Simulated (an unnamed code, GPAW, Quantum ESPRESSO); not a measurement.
# Monolayer T-TaS2: surface electronic structure

Aim: the bands that angle-resolved photoemission would see on monolayer T-TaS2, and the vacuum level. The plain 1×1 cell leaves out the charge-density wave that the real sheet forms. Spin–orbit coupling is left out of the bands unless a step names it.

Main program and level: unnamed code, Quantum ESPRESSO 7.5 and GPAW 26.7.0; DFT, LDA, plane-wave PAW, default files, scalar-relativistic, in the first sound run; inputs show where later runs differ.

The database entry behind the starting cell has ideal inner coordinates that were not refined, so it need not match the best structure at ambient conditions.

**1. Starting point**

It takes space group R-3m (No. 166, trigonal). Conventional cell: a = 3.320 Å, b = 3.320 Å, c = 18.290 Å, α = 90.00°, β = 90.00°, γ = 120.00°. Nearest to Ta lie 6 S at 2.45 Å. Nearest to S lie 3 Ta at 2.45 Å. Farther neighbours and most contacts between anions are not listed.

**2. The crystal that the slab is cut from**

The crystal itself, as given and without relaxation, is the reference for what the surface changes.

Contents of input.yaml:

```yaml
crystal:
  lattice:
    - [1.66, 0.9584014469, 6.0966666667]
    - [-1.66, 0.9584014469, 6.0966666667]
    - [0.0, -1.9168028937, 6.0966666667]
  atoms:
    - { symbol: Ta, position: [0.0, 0.0, 0.0] }
    - { symbol: S, position: [0.75, 0.75, 0.75] }
    - { symbol: S, position: [0.25, 0.25, 0.25] }
kpoints:
  mp_grid: { grid: [10, 10, 10] }
scf:
  occupations: { method: fermi_dirac, width: 0.02 }
  n_extra_bands: 12
hamiltonian:
  xc: lda
  pseudopotentials: { kind: paw }
output:
  forces: true
  stress: true
  efg: { contact_densities: true }
  dos:
    projected: true
    de: 0.05
    e_range: [-30, 12]
    nscf_kmesh: { grid: [14, 14, 14] }
```

On the command line:

```console
$ dft run input.yaml --threads 4 --pin off --max-ram 12288MiB --backend cpu --events-out ev --progress --plain --runs-dir out
```

Numbers of over 12 decimals in the logs are rounded to 6 here.

The program printed:

```text
basis.fft_grid_basis auto: the FFT boxes are laid along the combinations [[1, 0, -1], [0, 1, -1], [0, 0, 1]] of the cell's own vectors, 3.320, 3.320 and 6.391 Å long. The dense box has 24×24×45 points. Along the cell's own vectors, as sized, it would have 45×45×45, 3.52 times as many. Of the 12 symmetry operations that the crystal satisfies within crystal.symmetry.tolerance (time reversal apart; of a slab, those that [...]
scf.n_extra_bands = 12 over 13 filled bands (N_el = 25.0): the run solves 25 bands
Ta: output.efg is read without spin–orbit coupling, which moves field gradients at and beside such atoms by some per cent and up to a factor of two; PAW files take it under magnetization.noncollinear and magnetization.spin_orbit
Engine: dft, x86_64-unknown-linux-gnu
Pseudopotentials: kind: paw
Pseudopotential: Ta, paw, valence charge 13, recommended cutoff 420 eV (normal), Ta.paw
Pseudopotential: S, paw, valence charge 6, recommended cutoff 420 eV (normal), S.paw
Functional definition: SPW92
  exchange = slater_x
  correlation = pw_c
Crystal: 3 atoms, lattice volume = 58.197 Å³
Basis set: ecut = 420 eV, 1161 PW (Γ), FFT grids on a1−a3, a2−a3, a3
Bands: 25, of which v1, the nominal top of the filled ones, is band 13 counted from 1 (12 counted from 0)
Symmetry: 12 space group operations
Space group: R-3m (ITA 166), of the structure as read, at distance tolerance 3.9e-5 Å
k-points: 116 of 1000
Non-local potential: Ta, projectors of the file, l = 0: 3, l = 1: 2, l = 2: 2, l = 3: 1
Non-local potential: S, projectors of the file, l = 0: 2, l = 1: 2, l = 2: 2
PAW form: soft (Blöchl's): semilocal exchange-correlation on the pseudo side does not see the compensation charge
PAW frozen core: Ta, regenerated for the run's functional, and the local potential with it (the file was generated under x = pbe(κ = 0.804, μ = 0.219515), c = pbe(β = 0.066725))
PAW frozen core: S, regenerated for the run's functional, and the local potential with it (the file was generated under x = pbe(κ = 0.804, μ = 0.219515), c = pbe(β = 0.066725))
PAW one-centre angular grid: Ta, 590 points (default); XC on 64 Gauss nodes
PAW one-centre angular grid: S, 110 points (default); XC on 64 Gauss nodes
Initial density: superposition of atomic densities (neutral atoms: chi_scale 0, normalization atom), corrected by the library's trained network
Initial wavefunctions: pseudopotential atomic-orbital guess
Functional: x = slater, c = lda
SCF iter   1: F=—  HF=-11424.967523 eV  |F-HF|=—  |Δ(HF+E_count)|=         —  Δρ=7.27e-3  dr2=5.04e-2  ethr=1.77e-3  ⟨swp⟩=6.1  Hψ=15769  notcnv=0  defer=160
preconditioner: auto → LDOS  [insulator: Δε(μ)=0.053 eV  Ē_g=13.113 eV  σ=0.020 eV  W_gap=0.53  n_scr=16 (ndim 8)  ℏωp=20.1 eV  f_vac=0.019  D(μ)=0.84/eV (n_scr^D=2)  ε∞_Penn≈3.3  β→1.0]
SCF iter   2: F=—  HF=-11424.962377 eV  |F-HF|=—  |Δ(HF+E_count)|=   5.15e-3  Δρ=4.52e-3  dr2=2.35e-2  ethr=2.01e-4  ⟨swp⟩=2.5  Hψ=4853  notcnv=0  defer=746
SCF iter   3: F=—  HF=-11424.957689 eV  |F-HF|=—  |Δ(HF+E_count)|=   4.69e-3  Δρ=8.82e-4  dr2=1.17e-3  ethr=9.41e-5  ⟨swp⟩=2.4  Hψ=3607  notcnv=0  defer=746
SCF iter   4: F=—  HF=-11424.957512 eV  |F-HF|=—  |Δ(HF+E_count)|=   1.77e-4  Δρ=1.99e-4  dr2=3.77e-5  ethr=4.70e-6  ⟨swp⟩=2.0  Hψ=2635  notcnv=0  defer=746
SCF iter   5: F=—  HF=-11424.957498 eV  |F-HF|=—  |Δ(HF+E_count)|=   1.39e-5  Δρ=4.50e-5  dr2=7.21e-7  ethr=1.51e-7  ⟨swp⟩=2.0  Hψ=2949  notcnv=0  defer=746
SCF iter   6: F=-11424.957498 eV  HF=-11424.957498 eV  |F-HF|=1.86e-8  |Δ(HF+E_count)|=   4.67e-8  Δρ=8.08e-6  dr2=2.89e-8  ethr=4.00e-10  ⟨swp⟩=10.4  Hψ=15696  notcnv=0
SCF 1 converged in 6 iterations: F = -11424.957498 eV  dr2 = 2.89e-8
  greatest PAW one-centre occupation: 1.000 electrons in one spin orbital (limit 2), on the Ta atom at site 0 (counted from 0), in its partial waves of l = 0
NSCF: frozen V_eff on 288 k-points
SCF converged after 6 iterations
Free energy (F): -11424.957498 eV
Harris-Foulkes:  -11424.957498 eV  (|F-HF|=1.86e-8)
Internal energy: -11424.956424 eV  (E = F + TS)
E sigma→0 (E₀):  -11424.956961 eV
Entropy (-TS):   -0.001074 eV (-0.358 meV/atom)
Fermi energy:    9.953164 eV
--- Per-component energies (eV) ---
  E_band       = -198.949930
  E_kinetic    = 582.329217
  E_local      = -1488.736814  (includes V_loc(G=0)·N_el)
  E_nonlocal   = 79.100885
  E_hartree    = 569.252289
  E_xc         = -410.362094
  E_vxc        = -380.827527  (∫ρ·V_xc dr)
  E_paw        = -9286.626330  (= ΣΔE_a)
  E_vpaw       = -129.320000  (= ΣTr[D̂ρ^β])
  E_aug_tail   = 0.000141  (compensation charges beyond the density's cutoff)
  E_ewald      = -1470.479015
  E_core_change = 0.565298  (= ΣΔE_core)
  E_smearing   = -0.001074  (= −TS)
  E_closure    = 0.000000  (closes the sum)
  Σ components = -11424.957498   (vs F -11424.957498, Δ=0.00e0)
--- Forces (eV/Å), atoms counted from 1 ---
  atom   1  Ta    -0.00000000     0.00000000    -0.00000000
  atom   2  S     -0.00000000     0.00000000     0.01026697
  atom   3  S      0.00000000    -0.00000000    -0.01026697
  max |Σ_I F_I| component: 2.31e-18 eV/Å
--- Stress (GPa, compression-positive) ---
       -1.730335       0.000000       0.000000
        0.000000      -1.730335       0.000000
        0.000000       0.000000      -1.006060
  P = ⅓ Tr σ = -1.4889 GPa (-14.889 kbar)
--- PAW observables at the nuclei: V_zz in 10²¹ V/m², potentials from the cell's mean, atoms counted from 1 ---
  atom   1  Ta V_zz =   -17.743275   η = 0.0000   by run symmetry: allowed
            electrostatic potential = -14488.174724 V   contact ρ = 8123675.452903 e/Å³
  atom   2  S  V_zz =    -1.119326   η = 0.0000   by run symmetry: allowed
            electrostatic potential = -1637.570776 V   contact ρ = 19606.309519 e/Å³
  atom   3  S  V_zz =    -1.119326   η = 0.0000   by run symmetry: allowed
            electrostatic potential = -1637.570776 V   contact ρ = 19606.309519 e/Å³
--- Band table (eV; the first three rows and the last of 116) ---
  k-point 0: bands = [... 9 lower, 8.5472, 9.4942, 9.4942, 10.0358, 10.1343, 10.1343, 14.1229, 14.1229, ... 8 higher]
  k-point 1: bands = [... 9 lower, 8.3613, 8.6736, 8.8806, 9.9992, 10.6464, 10.7977, 13.7263, 14.0609, ... 8 higher]
  k-point 2: bands = [... 9 lower, 6.6931, 8.2987, 8.5038, 9.6756, 11.2746, 11.5306, 13.6924, 14.0519, ... 8 higher]
  k-point 115: bands = [... 9 lower, 6.4491, 9.3780, 9.3780, 10.1565, 10.1565, 10.9654, 14.2346, 14.2346, ... 8 higher]
```

It took 4.7 s on 4 threads of Intel Xeon Platinum 8375C at 2.90GHz (Ice Lake), shared host; peak memory 0.61 GiB.

The column dr2 measures how far the density is from self-consistency, as an energy; F and HF (Harris–Foulkes) agree once it is small.

This run has no spin polarisation although its electron count is odd.

Numbers from this step:

* free energy: -11424.9575 eV
* energy at zero smearing: -11424.9570 eV
* smearing term TS: 0.001074 eV
* Fermi energy: 9.953 eV
* symmetry operations: 12
* pressure: -1.489 GPa
* zero of energy: Fermi level
* share of occupied states in no projected shell: 0.0113 of the occupied states in the window
* DOS at the Fermi level: 1.650 states/eV/cell

This run's widths, added to any smearing of the DOS itself: Gaussian 0.2 eV, Lorentzian 0.2 eV plus 0.08 an eV of depth. Table of intensity by binding energy, zero at the Fermi level; values in % of the maximum within 13 eV:

```
binding energy (eV)  21.2 eV  100 eV  1486.7 eV  2150 eV  9251.7 eV
                 -1     2.20    2.16       2.37     2.40       2.05
                  0     32.6    17.6       31.4     33.3       28.9
                  1     28.9    23.2       28.3     29.0       24.1
                  2     43.0    67.1       42.7     39.3       27.4
                  3     55.4    76.8       56.8     54.0       41.0
                  4     91.2    93.4       91.6     91.4       74.1
                  5     62.4    73.6       63.9     62.6       51.1
                  6     40.3    45.7       43.0     42.8       38.2
                  7     12.4    14.1       13.9     13.9       12.9
                  8     3.31    4.63       4.95     4.99       4.86
                  9     1.67    3.35       4.10     4.19       4.41
                 10     1.04    3.75       5.24     5.41       6.05
                 11    0.718    6.42       9.79     10.2       11.8
                 12        -    19.2       30.5     31.8       37.2
                 13        -    50.5       82.1     85.6        100
                 14        -    24.0       38.4     40.2       49.9
                 15        -    8.77       13.9     14.5       18.7
                 16        -    3.58       5.59     5.84       7.26
```

Maxima picked by a test of local sharpness, so broad peaks and shoulders can be missing; peaks within 0.45 eV of a curve's cut are left out. Valence peaks, by row:

```
photon energy (eV)  binding energy (eV)  height (% of the maximum within 13 eV)  main shell  its share (%)
              21.2                  5.1                                   62.64       Ta 5d           62.9
              21.2                  3.8                                     100       Ta 5d          70.49
              21.2                 0.25                                   47.51       Ta 5d          88.41
               100                   13                                   50.68        S 3s          88.98
               100                  5.1                                   74.68        S 3p          82.23
               100                  3.8                                     100        S 3p          78.04
               100                 2.65                                   82.19        S 3p           88.7
               100                  0.3                                   25.88        S 3p          56.26
              1487                   13                                   82.34        S 3s          81.44
              1487                  5.1                                   64.11       Ta 5d           57.8
              1487                  3.8                                     100       Ta 5d           66.2
              1487                 0.25                                   45.79       Ta 5d          86.13
              2150                   13                                   85.88        S 3s          80.44
              2150                  3.8                                     100       Ta 5d           72.8
              2150                 0.25                                   48.54       Ta 5d          89.34
              9252                   13                                   100.6        S 3s          82.15
              9252                  3.8                                   80.98       Ta 5d          80.01
              9252                 0.25                                   42.05       Ta 5d          91.78
```

Recipe: projected DOS times atomic cross section and asymmetry factor (unpolarised light, 54.7° from the beam), occupied states only, Fermi edge at 77 K, a Lorentzian width of 0.2 eV growing by 0.08 eV per eV of binding energy, and a resolution of 0.2 eV. The files freeze Ta 4f, so the spectra stop above those lines. Curves are cut 10 eV under the photon energy, above any shell that the free atom's threshold puts out of reach, or at the lower edge of the window: 11.2 eV at 21.2 eV, 16.4 eV at 100 eV, 16.4 eV at 1486.7 eV, 16.4 eV at 2150 eV and 16.4 eV at 9251.7 eV. Matrix elements of the solid and inelastic losses aren't modelled, nor non-dipole terms, which matter above 3 keV.

How the area divides among the shells (%):

```
shell  21.2 eV  100 eV  1486.7 eV  2150 eV  9251.7 eV
Ta 6s      0.0     0.3        1.3      1.7        6.1
Ta 5d     65.7    13.1       45.3     49.5       46.4
 S 3s      0.0    23.0       32.2     33.0       41.5
 S 3p     34.0    63.5       21.0     15.5        5.1
```

At the Fermi level the DOS is 1.65 states/eV a cell, and on the broadened curves Ta 5d holds 67 % of the total there.

[end of part 1 of 9]

[Logs are printed without paths, hosts, clocks, repeated set-up lines and the standing remarks that a program may print on its own settings, such as how far it seeks lower states.]

[Hosts, paths, dates, database ids (printed as entryN), source tags and the programs' standing remarks are cut or masked in the printed files.]

[Maps of the electrostatic potential energy from the unnamed code leave out the sawtooth potential of an applied field or a dipole correction, so their vacuum need not be flat; work functions include it.]
